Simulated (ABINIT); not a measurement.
An input for ABINIT 10.8.3 (Ca2Ge (Fm-3m)):

```
acell 3*1.0 Angstrom
rprim 
  -0.000000000000 3.593705330000 3.593705330000
  3.593705330000 -0.000000000000 3.593705330000
  3.593705330000 3.593705330000 -0.000000000000
ntypat 2
znucl 20 32
natom 3
typat 1 1 2
xred 
  0.750000000000 0.750000000000 0.750000000000
  0.250000000000 0.250000000000 0.250000000000
  0.000000000000 0.000000000000 0.000000000000
pp_dirpath "pseudos"
pseudos "Ca.upf, Ge.upf"
ecut 56
ngkpt 2 2 2
nshiftk 1
shiftk 0 0 0
kptopt 1
chksymbreak 0
istwfk *1
occopt 1
irdwfk 1
optdriver 4
nband 82
gwcalctyp 10
ecutsigx 56
symsigma 1
nkptgw 3
kptgw 
  0.0000000000 0.0000000000 0.0000000000
  0.5000000000 0.0000000000 0.0000000000
  0.5000000000 0.5000000000 0.0000000000
bdgw 
  18 30
  18 30
  18 30
ecuteps 3.9
irdscr 1
ppmodel 1
irdqps 1
indata_prefix "in"
outdata_prefix "out"
tmpdata_prefix "tmp"
```

```sh
OMP_NUM_THREADS=1 mpirun -n 4 abinit run.abi > log
```

Estimate wall time and host memory on 4 MPI ranks of Intel Xeon Platinum 8488C (Sapphire Rapids), shared host.

It took 22 s; on shared hardware allow 11 s to 45 s. Peak host memory was 2.6 GiB.

[Paths, hosts, dates, memory and timing lines, banners, echoed tables and standing remarks are left out of the program output.]

[Logs are printed without paths, hosts, clocks, repeated set-up lines and the standing remarks that a program may print on its own settings, such as how far it seeks lower states.]

[Runs of the session that timed out or met a known fault of the program may be left out.]

[Hosts, paths, dates, database ids (printed as entryN), source tags and the programs' standing remarks are cut or masked in the printed files.]

[G0W0 gaps are taken among the corrected bands and points alone; a level outside them can change the order at an edge.]

[Where the unnamed code stands beside ABINIT at settings called matched, ABINIT's density can come from a denser mesh and the files from another edition; pairs whose starting gaps differed by over 0.03 eV were left out, so agreement reads better than it is.]
